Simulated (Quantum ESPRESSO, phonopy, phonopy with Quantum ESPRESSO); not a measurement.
```xyz
2
Lattice="0.000 2.782 2.782 2.782 0.000 2.782 2.782 2.782 0.000" Properties=species:S:1:pos:R:3 pbc="T T T" subject="Grüneisen parameters and expansion of CaS (Fm-3m)" method="DFT LDA, scalar-relativistic, plane waves, GBRV ultrasoft pseudopotentials" program="Quantum ESPRESSO 7.5, phonopy with Quantum ESPRESSO 4.10.0 / 7.5 and phonopy 4.10.0" settings_of_one_run="cutoff 40 Ry, 6×6×6 k-mesh, fixed occupations, 2×2×2 supercell, supercell k mesh 3×3×3, displacement 0.02 Å" notes="The database entry behind the starting cell differs from later determinations by our own check (0.1 to 0.3 % short, probably kX units)." volume_expansion_coefficient_at_300_k="39.84 1e-6/K" isothermal_bulk_modulus_at_300_k="63.91 GPa" c_p_at_300_k="23.36 J/mol-atom/K" grueneisen_parameter_at_300_k="1.459" mean_mode_grueneisen_parameter_at_300_k="1.43"
Ca    0.000    0.000    0.000
S     2.782    2.782    2.782
```

Wall times in the study that this comes from, which may hold more runs than are used here (LDA, CaS, cutoff 40 Ry), on shared hosts:

| program | run | atoms | k-mesh | supercell | hardware | runs | wall time |
| --- | --- | --- | --- | --- | --- | --- | --- |
| Quantum ESPRESSO's pw.x | SCF | 2 | 6×6×6 | – | 4 MPI ranks of Arm Neoverse V1 | 1 | 2.6 s |
| Quantum ESPRESSO's pw.x | cell relaxation | 2 | 8×8×8 | – | 4 MPI ranks of Arm Neoverse V1 | 1 | 20 s |
| Quantum ESPRESSO's pw.x | SCF | 2 | 8×8×8 | – | 4 MPI ranks of Arm Neoverse V1 | 6 | 4.1 to 4.4 s each |
| Quantum ESPRESSO's ph.x | phonons by linear response | 2 | 8×8×8 | – | 4 MPI ranks of Arm Neoverse V1 | 6 | 50 to 61 s each |
| Quantum ESPRESSO's pw.x | SCF | 16 in the unit cell | 3×3×3 | 2×2×2 | 2 MPI ranks of Arm Neoverse V1 | 7 | 2.5 to 2.9 min each |

Each time is that of one step. Some steps read the files of earlier runs, which need not all be listed here.

[Logs are printed without paths, hosts, clocks, repeated set-up lines and the standing remarks that a program may print on its own settings, such as how far it seeks lower states.]

[Hosts, paths, dates, database ids (printed as entryN), source tags and the programs' standing remarks are cut or masked in the printed files.]

[A step with changed settings may run another functional than the one named; its input shows which.]
